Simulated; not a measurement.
# MgO2 (R-3m): phonon inputs changed

Which inputs matter for the phonons of MgO2 (R-3m), and which break the run?

Main program and level: unnamed code; DFT PBEsol+D3(BJ), scalar-relativistic, plane waves, PAW.

### Step 1. Set-up

It takes space group R-3m (No. 166, trigonal). The conventional cell has a = 3.143 Å, b = 3.143 Å, c = 10.335 Å, α = 90.00°, β = 90.00°, γ = 120.00°. Nearest to Mg lie 6 O at 2.07 Å. O has 1 O at 1.46 Å and 3 Mg at 2.07 Å nearest. Farther neighbours and most contacts between anions are not listed.

### Step 2. Modes at Γ

The cell comes from relaxations at this level that are not shown. The zone centre comes first: it holds the modes that light can see, as far as symmetry allows. The response to a homogeneous field gives the Born charges and the dielectric tensor, and its change with displacement the Raman tensors.

The input, input.yaml:

```yaml
crystal:
  lattice:
    - [1.5715398684, 0.9073289661, 3.4449804859]
    - [-1.5715398684, 0.9073289661, 3.4449804859]
    - [0.0, -1.8146579321, 3.4449804859]
  atoms:
    - { symbol: Mg, position: [0.0, 0.0, 0.0] }
    - { symbol: O, position: [0.4291445267, 0.4291445267, 0.4291445267] }
    - { symbol: O, position: [0.5708554733, 0.5708554733, 0.5708554733] }
kpoints:
  mp_grid: { grid: [9, 9, 9] }
hamiltonian:
  xc: pbesol
  dispersion: d3bj
scf:
  occupations: { method: fixed }
output:
  eigenvalues: true
phonons:
  method: dfpt
  dielectric: true
  rigid_motions: translations
  raman: true
```

On the command line:

```console
dft run input.yaml --threads 4 --pin off --max-ram 7168MiB --backend cpu --events-out ev --progress --plain --runs-dir out
```

Numbers of over 12 decimals in the logs are rounded to 6 here.

Log:

```text
Engine: dft, aarch64-unknown-linux-gnu
Pseudopotentials: kind: paw
Pseudopotential: Mg, paw, valence charge 10, recommended cutoff 420 eV (normal), Mg.paw
Pseudopotential: O, paw, valence charge 6, recommended cutoff 420 eV (normal), O.paw
Functional definition: PBEsol
  exchange = pbesol_x
  correlation = pbesol_c
Crystal: 3 atoms, lattice volume = 29.473 Å³
Basis set: ecut = 420 eV, 575 PW (Γ), exchange–correlation on 54×54×54 points (8 copies of the dense FFT grid, shifted against one another)
Bands: 15, of which v1, the nominal top of the filled ones, is band 11 counted from 1 (10 counted from 0)
Symmetry: 12 space group operations
k-points: 205 of 729 (irreducible under 2 space group operations, time reversal used)
Non-local potential: Mg, projectors of the file, l = 0: 3, l = 1: 2, l = 2: 1
Non-local potential: O, projectors of the file, l = 0: 2, l = 1: 2, l = 2: 1
PAW form: soft (Blöchl's): semilocal exchange-correlation on the pseudo side does not see the compensation charge
PAW frozen core: Mg, regenerated for the run's functional, and the local potential with it (the file was generated under x = pbe(κ = 0.804, μ = 0.219515), c = pbe(β = 0.066725))
PAW frozen core: O, regenerated for the run's functional, and the local potential with it (the file was generated under x = pbe(κ = 0.804, μ = 0.219515), c = pbe(β = 0.066725))
PAW one-centre angular grid: Mg, 110 points (default); XC on 64 Gauss nodes
PAW one-centre angular grid: O, 110 points (default); XC on 64 Gauss nodes
Initial density: superposition of atomic densities (neutral atoms: chi_scale 0, normalization atom), corrected by the library's trained network
Initial wavefunctions: pseudopotential atomic-orbital guess
Functional: x = pbesol(κ = 0.804, μ = 0.123457), c = pbesol(β = 0.046)
SCF iter   1: F=—  HF=-3034.123692 eV  |F-HF|=—  |Δ(HF+E_count)|=         —  Δρ=1.39e-2  dr2=4.97e-2  ethr=1.77e-3  ⟨swp⟩=4.2  Hψ=14551  notcnv=0  defer=370
preconditioner: auto → none  [insulator: Δε(μ)=2.604 eV  Ē_g=16.660 eV  n_scr=8 (ndim 8)  ℏωp=25.6 eV  f_vac=0.033  ε∞_Penn≈3.4]
SCF iter   2: F=—  HF=-3034.109577 eV  |F-HF|=—  |Δ(HF+E_count)|=   1.41e-2  Δρ=5.12e-3  dr2=3.90e-3  ethr=2.26e-4  ⟨swp⟩=2.0  Hψ=6101  notcnv=0  defer=410
SCF iter   3: F=—  HF=-3034.108404 eV  |F-HF|=—  |Δ(HF+E_count)|=   1.17e-3  Δρ=1.44e-3  dr2=1.74e-4  ethr=1.77e-5  ⟨swp⟩=2.7  Hψ=4660  notcnv=0  defer=410
SCF iter   4: F=—  HF=-3034.108522 eV  |F-HF|=—  |Δ(HF+E_count)|=   1.18e-4  Δρ=2.01e-4  dr2=3.47e-6  ethr=7.91e-7  ⟨swp⟩=2.0  Hψ=5719  notcnv=0  defer=410
SCF iter   5: F=—  HF=-3034.108527 eV  |F-HF|=—  |Δ(HF+E_count)|=   5.28e-6  Δρ=2.05e-5  dr2=5.56e-8  ethr=1.58e-8  ⟨swp⟩=2.5  Hψ=5033  notcnv=0  defer=12
SCF iter   6: F=—  HF=-3034.108528 eV  |F-HF|=—  |Δ(HF+E_count)|=   9.08e-7  Δρ=4.34e-6  dr2=3.34e-9  ethr=2.53e-10  ⟨swp⟩=2.0  Hψ=5329  notcnv=0
SCF iter   7: F=-3034.108528 eV  HF=-3034.108528 eV  |F-HF|=3.18e-12  |Δ(HF+E_count)|=   2.25e-9  Δρ=8.26e-7  dr2=9.56e-11  ethr=1.00e-12  ⟨swp⟩=6.7  Hψ=18954  notcnv=0
SCF 1 converged in 7 iterations: F = -3034.108528 eV  dr2 = 9.56e-11
  greatest PAW one-centre occupation: 1.000 electrons in one spin orbital (limit 2), on the Mg atom at site 0 (counted from 0), in its partial waves of l = 0
NSCF: frozen V_eff on 10 k-points
DFPT response loops at Γ: preconditioner auto → none (the input reference at scf.mixing.eps_inf says where Resta's filter doesn't serve); β = 0.50; Broyden in place of MSR1
── the response to a field inside a basis, on 10×10×10 k-points: an SCF that follows is theirs, and a resumed run solves both again ──
Bands: 12, of which v1, the nominal top of the filled ones, is band 11 counted from 1 (10 counted from 0)
k-points: 110 of 1000
Initial density: handed on by an earlier stage of this run
Initial wavefunctions: pseudopotential atomic-orbital guess (no wavefunctions were taken with the density)
Eigensolver: Dense (110 Hₖ)
SCF iter   1: F=—  HF=-3034.114794 eV  |F-HF|=—  |Δ(HF+E_count)|=         —  Δρ=8.64e-4  dr2=3.17e-5  ethr=1.00e-1
preconditioner: auto → none  [insulator: Δε(μ)=2.598 eV  Ē_g=11.973 eV  n_scr=8 (ndim 8)  ℏωp=25.6 eV  f_vac=0.031  ε∞_Penn≈5.6]
SCF iter   2: F=—  HF=-3034.114809 eV  |F-HF|=—  |Δ(HF+E_count)|=   1.49e-5  Δρ=3.94e-4  dr2=8.27e-6  ethr=1.44e-7
SCF iter   3: F=—  HF=-3034.114816 eV  |F-HF|=—  |Δ(HF+E_count)|=   7.10e-6  Δρ=1.38e-4  dr2=1.84e-6  ethr=3.76e-8
SCF iter   4: F=—  HF=-3034.114816 eV  |F-HF|=—  |Δ(HF+E_count)|=   1.13e-7  Δρ=1.26e-5  dr2=1.15e-8  ethr=8.35e-9
SCF iter   5: F=—  HF=-3034.114816 eV  |F-HF|=—  |Δ(HF+E_count)|=   1.36e-8  Δρ=2.82e-6  dr2=7.91e-10  ethr=5.21e-11
SCF iter   6: F=-3034.114816 eV  HF=-3034.114816 eV  |F-HF|=4.55e-13  |Δ(HF+E_count)|=  6.66e-10  Δρ=1.24e-7  dr2=2.34e-12  ethr=3.60e-12
SCF 1 converged in 6 iterations: F = -3034.114816 eV  dr2 = 2.34e-12
DFPT response loops at Γ: mixed as the last ones told, above
DFPT response loops at Γ: mixed as the last ones told, above
SCF converged after 7 iterations
Free energy (F): -3034.108528 eV
Harris-Foulkes:  -3034.108528 eV  (|F-HF|=3.18e-12)
Internal energy: -3034.108528 eV  (E = F + TS)
E sigma→0 (E₀):  -3034.108528 eV
Fermi energy:    7.006118 eV
--- Per-component energies (eV) ---
  E_band       = -341.253383
  E_kinetic    = 427.206531
  E_local      = -2100.932553  (includes V_loc(G=0)·N_el)
  E_nonlocal   = 192.925443
  E_hartree    = 730.408119
  E_xc         = -175.023968
  E_vxc        = -225.030627  (∫ρ·V_xc dr)
  E_paw        = -584.828298  (= ΣΔE_a)
  E_vpaw       = -96.243116  (= ΣTr[D̂ρ^β])
  E_aug_tail   = 0.004907  (compensation charges beyond the density's cutoff)
  E_ewald      = -1523.545514
  E_disp       = -0.452634  (pairwise vdW)
  E_core_change = 0.129438  (= ΣΔE_core)
  E_smearing   = -0.000000  (= −TS)
  E_closure    = 0.000000  (closes the sum)
  Σ components = -3034.108528   (vs F -3034.108528, Δ=0.00e0)
--- Band table (eV; the first three rows and the last of 205) ---
  k-point 0: bands = [... 7 lower, 3.4756, 3.4756, 6.1582, 6.1582, 11.7400, 12.1428, 19.4166, 21.1276]
  k-point 1: bands = [... 7 lower, 3.1093, 3.4276, 6.0604, 6.1020, 11.9486, 12.4206, 19.4381, 20.8444]
  k-point 2: bands = [... 7 lower, 2.2706, 3.3109, 5.8815, 5.9624, 11.9204, 13.5314, 19.1602, 19.7035]
  k-point 204: bands = [... 7 lower, 2.7022, 2.8836, 6.6808, 6.9663, 9.7875, 12.4522, 17.0638, 20.3097]
--- Phonons (Γ-DFPT): 4 representative perturbations + reference, on 205 of 729 k-points (Σ response iterations 14) ---
  k mesh reduced under 2 symmetry operations, with k and −k counted as one. Each operation leaves every solved perturbation unchanged. A smaller set is not considered because the run solves the response to a homogeneous field
  ASR residual: 5.617e-4 → 0.000e0 eV/Å²; symmetrization residual: 5.967e-6 eV/Å²
  pairwise dispersion correction: d3bj (s6 = 1.0, s8 = 2.9491, a1 = 0.4466, a2_bohr = 6.1742), with the weights of each atom's references fixed at the reference crystal's, and the forces and stress that the weights' published response gives there kept as a pressure on the atom's counted neighbours (hamiltonian.dispersion)
  ASR residual per site (eV/Å²): 5.62e-4 1.91e-4 1.91e-4
  Γ frequencies (cm⁻¹): 0.00 0.00 0.00 306.36 306.36 388.88 425.34 425.34 966.68
  ε∞ (high-frequency dielectric tensor):
        2.799271     0.000000     0.000000
        0.000000     2.799271     0.000000
       -0.000000     0.000000     4.015649
  ε⁰ (static dielectric tensor: ions relaxed, cell fixed):
        5.503191    -0.000000    -0.000000
       -0.000000     5.503191     0.000000
       -0.000000     0.000000     7.415347
  ε⁰ − ε∞ (ionic part):
        2.703920    -0.000000    -0.000000
       -0.000000     2.703920     0.000000
       -0.000000     0.000000     3.399698
  softest optical mode at Γ: 306.36 cm⁻¹; the repairs (sum rule, projections) moved no ω² at Γ by more than (2.68 cm⁻¹)²
  Born effective charges Z* (e; rows j = field, columns β = displacement):
    site 0:
         2.01176    0.00000    0.00000
         0.00000    2.01176    0.00000
        -0.00000    0.00000    2.06244
    site 1:
        -1.00588   -0.00000   -0.00000
         0.00000   -1.00588   -0.00000
        -0.00000   -0.00000   -1.03122
    site 2:
        -1.00588    0.00000    0.00000
        -0.00000   -1.00588   -0.00000
         0.00000   -0.00000   -1.03122
  Z* charge neutrality: 2.081e-3 e pre-enforcement
  solved inside a basis spanned on kpoints, on 10×10×10 k-points: ε∞ is read to err by 1.0e-2, Z* by 1.2e-2 e (field_mesh: kpoints solves on kpoints); Z* is corrected for what the basis lacks
  Raman tensors (in the event stream and the table raman_tensors.tsv): an entry may err by 2.6e-2 Å², one of the second-order susceptibility by 4.8e-20 pm/V (basis, points and sum rule); their sum over the sites missed zero by 3.553e-15 Å² ahead of its enforcement
  optical modes at Γ without the LO–TO term, one row a degenerate level:
      ω (cm⁻¹)  modes    IR ((D/Å)²/amu)  static Raman (Å⁴/amu)  depolarisation
        306.36      2             0.0000                58.3365           0.750
        388.88      1             7.1045                 0.0000               —
        425.34      2            13.5194                 0.0000               —
        966.68      1             0.0000               698.0639           0.153
  optical modes at Γ + LO–TO along q̂ = [1.0000, 0.0000, 0.0000]:
      ω (cm⁻¹)  modes    IR ((D/Å)²/amu)  static Raman (Å⁴/amu)  depolarisation
        306.36      2             0.0000                58.3365           0.750
        388.88      1             7.1045                 0.0000               —
        425.34      1             6.7597                 0.0000               —
        596.37      1             6.7597                 0.0000               —
        966.68      1             0.0000               698.0639           0.153
  optical modes at Γ + LO–TO along q̂ = [0.0000, 1.0000, 0.0000]:
      ω (cm⁻¹)  modes    IR ((D/Å)²/amu)  static Raman (Å⁴/amu)  depolarisation
        306.36      2             0.0000                58.3365           0.750
        388.88      1             7.1045                 0.0000               —
        425.34      1             6.7597                 0.0000               —
        596.37      1             6.7597                 0.0000               —
        966.68      1             0.0000               698.0639           0.153
  optical modes at Γ + LO–TO along q̂ = [0.0000, 0.0000, 1.0000]:
      ω (cm⁻¹)  modes    IR ((D/Å)²/amu)  static Raman (Å⁴/amu)  depolarisation
        306.36      2             0.0000                58.3365           0.750
        425.34      2            13.5194                 0.0000               —
        528.45      1             7.1045                 0.0000               —
        966.68      1             0.0000               698.0639           0.153
```

It took 1.8 min on 4 threads of Arm Neoverse V1, shared host; peak memory 1 GiB; 7.2 min of CPU time.

The column dr2 measures how far the density is from self-consistency, as an energy; F and HF (Harris–Foulkes) agree once it is small.

This step gave:

| Item | Value |
| --- | --- |
| gap on the k-mesh | 2.612 eV |
| volume per atom | 9.824 Å³ |
| sum-rule residual before enforcement | 5.62e-4 eV/Å² |
| miss of the charge sum rule | 0.002081 e |
| estimated error of the dielectric tensor | 0.01004 |
| estimated error of the Born charges | 0.01168 e |
| point group | -3m |
| highest optical mode at the zone centre (no LO-TO term) | 966.7 cm⁻¹ |
| lowest optical zone-centre mode | 306.4 cm⁻¹ |
| mean high-frequency dielectric constant | 3.205 |
| largest Born charge (third of the trace) | 2.029 e |
| mean static dielectric constant | 6.141 |
| top of the zone-centre spectrum with the field | 966.7 cm⁻¹ |

Without the LO-TO term. Patterns of degenerate modes are one choice out of their space. The modes at Γ (shares of kinetic energy by element, %):

```csv
mode,frequency (cm⁻¹),symmetry,Mg %,O %
1,0.0,acoustic,43,57
2,0.0,acoustic,43,57
3,0.0,acoustic,43,57
4,306.4,Eg,0,100
5,306.4,Eg,0,100
6,388.9,A2u,57,43
7,425.3,Eu,57,43
8,425.3,Eu,57,43
9,966.7,A1g,0,100
```

Displacements in mode 5 (306.4 cm⁻¹), the largest set to 1:
```
Mg1  0.00  0.00  0.00
O2   0.10 -1.00  0.00
O3  -0.10  1.00  0.00
```

Displacements in mode 9 (966.7 cm⁻¹), the largest set to 1:
```
Mg1  0.00  0.00  0.00
O2   0.00  0.00  1.00
O3   0.00  0.00 -1.00
```

Before it was imposed, the acoustic sum rule was missed by 5.6e-4 eV/Å² and the charge sum rule by 0.0021 e. Small misses are needed for a sound result but don't prove that mesh and cutoff are converged. The lowest optical mode is real, 306 cm⁻¹.

### Step 3. Phonons on a q mesh

Stability and thermal properties need the whole zone. Linear response on a 3×3×3 q mesh gives force constants as far as a supercell of that size would, and the tensors from the zone-centre run are typed in so that the long-range dipole term is interpolated apart.

input.yaml, the sections that differ from step 2:

```yaml
phonons:
  method: dfpt
  qmesh: [3, 3, 3]
  temperatures: { t_max: 1000, t_step: 50 }
  qpath:
    path:
      - [[0.0, 0.0, 0.0], [0.5, 0.5, 0.5], [0.78708834, 0.21291166, 0.5]]
      - [[0.5, -0.21291166, 0.21291166], [0.5, 0.0, 0.0], [0.0, 0.0, 0.0], [0.35645583, -0.35645583, 0.0]]
      - [[0.64354417, 0.0, 0.35645583], [0.5, 0.0, 0.5], [0.0, 0.0, 0.0]]
    npoints: 10
  non_analytic_term:
    high_frequency_dielectric_tensor: [[2.7993, 0.0, 0.0], [0.0, 2.7993, 0.0], [0.0, 0.0, 4.0156]]
    born_effective_charges:
      - { species: Mg, tensor: [[2.0118, 0.0, 0.0], [0.0, 2.0118, 0.0], [0.0, 0.0, 2.0624]] }
      - { species: O, tensor: [[-1.0059, 0.0, 0.0], [0.0, -1.0059, 0.0], [0.0, 0.0, -1.0312]] }
      - { species: O, tensor: [[-1.0059, 0.0, 0.0], [0.0, -1.0059, 0.0], [0.0, 0.0, -1.0312]] }
    source: "zone-centre run at this cell"
# crystal, kpoints, hamiltonian, scf, output: as in step 2
```

Log:

```text
Warning: phonons: the dynamical matrix that this run interpolates holds no multipole term above the dipole-dipole one, and a site of this crystal is no centre of inversion, so its interpolated transverse optical and acoustic branches and sound speeds can stay off near Gamma, and the density of states and the thermodynamics with them. What a run solves at a wave vector of phonons.qpoints, Gamma apart, where the deck admits one, is free of this, and under fd what a larger phonons.supercell samples
[...]
Crystal: 3 atoms, lattice volume = 29.473 Å³
Basis set: ecut = 420 eV, 575 PW (Γ), exchange–correlation on 54×54×54 points (8 copies of the dense FFT grid, shifted against one another)
Bands: 15, of which v1, the nominal top of the filled ones, is band 11 counted from 1 (10 counted from 0)
Symmetry: 12 space group operations
k-points: 85 of 729
[...]
SCF iter   1: F=—  HF=-3034.123689 eV  |F-HF|=—  |Δ(HF+E_count)|=         —  Δρ=1.39e-2  dr2=4.97e-2  ethr=1.77e-3  ⟨swp⟩=4.2  Hψ=6038  notcnv=0  defer=155
[...]
SCF iter   8: F=-3034.108528 eV  HF=-3034.108528 eV  |F-HF|=1.36e-12  |Δ(HF+E_count)|=  5.18e-11  Δρ=8.12e-8  dr2=8.07e-13  ethr=1.00e-12  ⟨swp⟩=7.0  Hψ=7024  notcnv=0
SCF 1 converged in 8 iterations: F = -3034.108528 eV  dr2 = 8.07e-13
[...]
NSCF: frozen V_eff on 85 k-points
[...]
DFPT response loops at q = (0, 0, 0) (fractional): preconditioner auto → none (the input reference at scf.mixing.eps_inf says where Resta's filter doesn't serve); β = 0.50; Broyden in place of MSR1
[...]
SCF converged after 8 iterations
Free energy (F): -3034.108528 eV
[...]
Internal energy: -3034.108528 eV  (E = F + TS)
E sigma→0 (E₀):  -3034.108528 eV
Fermi energy:    7.006116 eV
[...]
--- Band table (eV; the first three rows and the last of 85) ---
  k-point 0: bands = [... 7 lower, 3.4756, 3.4756, 6.1582, 6.1582, 11.7400, 12.1428, 19.4166, 21.1276]
  k-point 1: bands = [... 7 lower, 3.1093, 3.4276, 6.0604, 6.1020, 11.9486, 12.4206, 19.4381, 20.8444]
  k-point 2: bands = [... 7 lower, 2.2706, 3.3109, 5.8815, 5.9624, 11.9204, 13.5314, 19.1602, 19.7035]
  k-point 84: bands = [... 7 lower, 2.7022, 2.8836, 6.6808, 6.9663, 9.7875, 12.4523, 17.0638, 20.3097]
--- Phonons (Γ-DFPT): 4 representative perturbations + reference (Σ response iterations 14) ---
  ASR residual: 3.657e-5 → 0.000e0 eV/Å²; symmetrization residual: 6.105e-7 eV/Å²
[...]
ASR residual per site (eV/Å²): 3.66e-5 2.43e-5 2.43e-5
  Γ frequencies (cm⁻¹): 0.00 0.00 0.00 306.36 306.36 388.88 425.34 425.34 966.68
--- Phonons (arbitrary-q DFPT): 6 irreducible q on the 3×3×3 mesh ---
  q = [0.0000, 0.0000, 0.0000] (star 1, of the zone-centre solve; hermiticity 4.15e-8, symmetrization 2.29e-11): -0.00 0.00 0.00 306.36 306.36 388.88 425.34 425.34 966.68
  q = [0.0000, 0.0000, 0.3333] (star 6, 6 solved perturbations on 405 of 729 k-point pairs; hermiticity 1.70e-7, symmetrization 5.86e-13): 134.74 189.85 307.71 313.69 342.76 427.01 447.31 537.17 950.44
  q = [0.0000, 0.3333, 0.3333] (star 6, 4 solved perturbations in 2268 linear systems a pass and spin channel, the states on 729 of 729 k-point pairs; hermiticity 1.18e-7, symmetrization 2.13e-10): 159.92 198.18 325.89 345.84 377.08 406.67 433.60 496.29 931.11
[...]
sum rule: each row above includes the acoustic sum rule's correction from the zone centre's row sums; it moved no ω² by more than (0.64 cm⁻¹)²
  mesh force constants: q→R imaginary residual 0.00e0; ASR residual 3.657e-5 → 0.000e0 eV/Å²; symmetrization residual 2.656e-14 eV/Å²
  interpolated dispersion: 74 rows × 9 modes
  density of states and harmonic sums: on the 24×24×24 q-mesh, interpolated from the force constants of a 3×3×3 supercell (with the dipole–dipole term of supplied tensors)
  largest difference from the sums on the solved wave vectors: F 1.63e-2 eV, S 2.60e-5 and C_V 9.47e-6 eV/K
  zero-point energy: 0.228674 eV/cell   skipped modes (ω ≤ 0): 3   left out of the sums: 2.41e-5 of the cell's modes: C_V's classical limit lies that fraction below 3 k_B per atom; for a crystal, a wire or a layer, F and S can be off by more, and a phonons.interpolated_qmesh denser along its periods is the remedy for the sampling
```

Run time: 2.7 min. Hardware: 4 threads; peak memory 1 GiB.

This step gave:

```
sum-rule residual before enforcement                       : 3.66e-5 eV/Å²
lowest frequency on the path                               : 0 cm⁻¹
highest frequency on the path or at a solved wavevector    : 966.7 cm⁻¹
mean frequency                                             : 409.9 cm⁻¹
Debye temperature (second moment)                          : 857 K
logarithmic mean frequency                                 : 362.4 cm⁻¹
lowest mode on the q mesh (acoustic modes at Γ apart)      : 90.12 cm⁻¹
zero-point energy per atom                                 : 76.22 meV
heat capacity at 300 K                                     : 18.18 J/(mol atoms K)
vibrational entropy at 300 K                               : 15.25 J/(mol atoms K)
edges of the widest gap between branches, on path and mesh : 596.4, 896.7 cm⁻¹
```

Frequencies (cm⁻¹) solved at each irreducible wavevector; negative means imaginary. Frequencies by wavevector, by row:

| q in reciprocal lattice units | star | mode 1 | mode 2 | mode 3 | mode 4 | mode 5 | mode 6 | mode 7 | mode 8 | mode 9 |
| --- | --- | --- | --- | --- | --- | --- | --- | --- | --- | --- |
| 0 0 0 | 1 | 0 | 0 | 0 | 306.4 | 306.4 | 388.9 | 425.3 | 425.3 | 966.7 |
| 0 0 0.3333 | 6 | 134.7 | 189.8 | 307.7 | 313.7 | 342.8 | 427 | 447.3 | 537.2 | 950.4 |
| 0 0.3333 0.3333 | 6 | 159.9 | 198.2 | 325.9 | 345.8 | 377.1 | 406.7 | 433.6 | 496.3 | 931.1 |
| 0 0.3333 -0.3333 | 6 | 230.2 | 302.2 | 325.3 | 343.3 | 387.8 | 409.5 | 459.7 | 465.5 | 931.4 |
| 0.3333 0.3333 0.3333 | 2 | 90.1 | 90.1 | 289.8 | 289.8 | 328.3 | 444.4 | 444.4 | 498.6 | 918.1 |
| 0.3333 0.3333 -0.3333 | 6 | 156.1 | 286.9 | 321.9 | 330.4 | 388.4 | 413.4 | 449.8 | 478.2 | 915.1 |

Symmetry leaves 6 wavevectors to solve. The lowest mode among them, the acoustic zeros apart, lies at q = (0.333, 0.333, 0.333) and is real, 90.1 cm⁻¹.

(Continued in part 2 of 2.)

[Logs are printed without paths, hosts, clocks, repeated set-up lines and the standing remarks that a program may print on its own settings, such as how far it seeks lower states.]

[Hosts, paths, dates, database ids (printed as entryN), source tags and the programs' standing remarks are cut or masked in the printed files.]
